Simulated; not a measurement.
B2O3 (P3_121), computed twice by G0W0.

```
B O
1.0
     4.33580    0.00000    0.00000
    -2.16790    3.75491    0.00000
     0.00000    0.00000    8.33970
B O
6 9
Direct
  0.39540 0.22990 0.22440
  0.77010 0.16550 0.55773
  0.83450 0.60460 0.89107
  0.22990 0.39540 0.77560
  0.16550 0.77010 0.44227
  0.60460 0.83450 0.10893
  0.60090 0.14770 0.12820
  0.85230 0.45320 0.46153
  0.54680 0.39910 0.79487
  0.14770 0.60090 0.87180
  0.45320 0.85230 0.53847
  0.39910 0.54680 0.20513
  0.16070 0.00000 0.33333
  0.00000 0.16070 0.66667
  0.83930 0.83930 0.00000
```

The cell and positions come from the Crystallography Open Database and are kept as given unless a step says otherwise.

The first (start LDA, 6×6×2 mesh, 744 empty bands, screening to 180 eV, PAW set soft_1 files; 1 × NVIDIA H100 80GB HBM3 (shared by 6 runs) with 3 threads of AMD EPYC 7R13 (Zen 3), shared host) gave, on its mesh: starting gap 6.33 eV, G0W0 gap 9.43 eV, RPA ε∞ (mean) 2.80, 87 s.

The second gave: starting gap 6.33 eV, G0W0 gap 9.33 eV, RPA ε∞ (mean) 2.82, 25 s.

Question: What was changed in the input? Choose among start, files, mesh, bands and cutoff, frequency model or another key.

Changed: empty bands from 744 to 346 and screening cutoff (eV) from 180.0 to 108. The starting gap stayed, which rules out the functional and points to the GW step. Other changes could give like numbers; this is the one that was made.

Limits: not at the basis limit; coarse k mesh.

[Paths, hosts, dates, memory and timing lines, banners, echoed tables and standing remarks are left out of the program output.]

[Logs are printed without paths, hosts, clocks, repeated set-up lines and the standing remarks that a program may print on its own settings, such as how far it seeks lower states.]

[Runs of the session that timed out or met a known fault of the program may be left out.]

[Cells called generated may have been cut or substituted from an entry of the Crystallography Open Database or the Materials Project.]

[Hosts, paths, dates, database ids (printed as entryN), source tags and the programs' standing remarks are cut or masked in the printed files.]
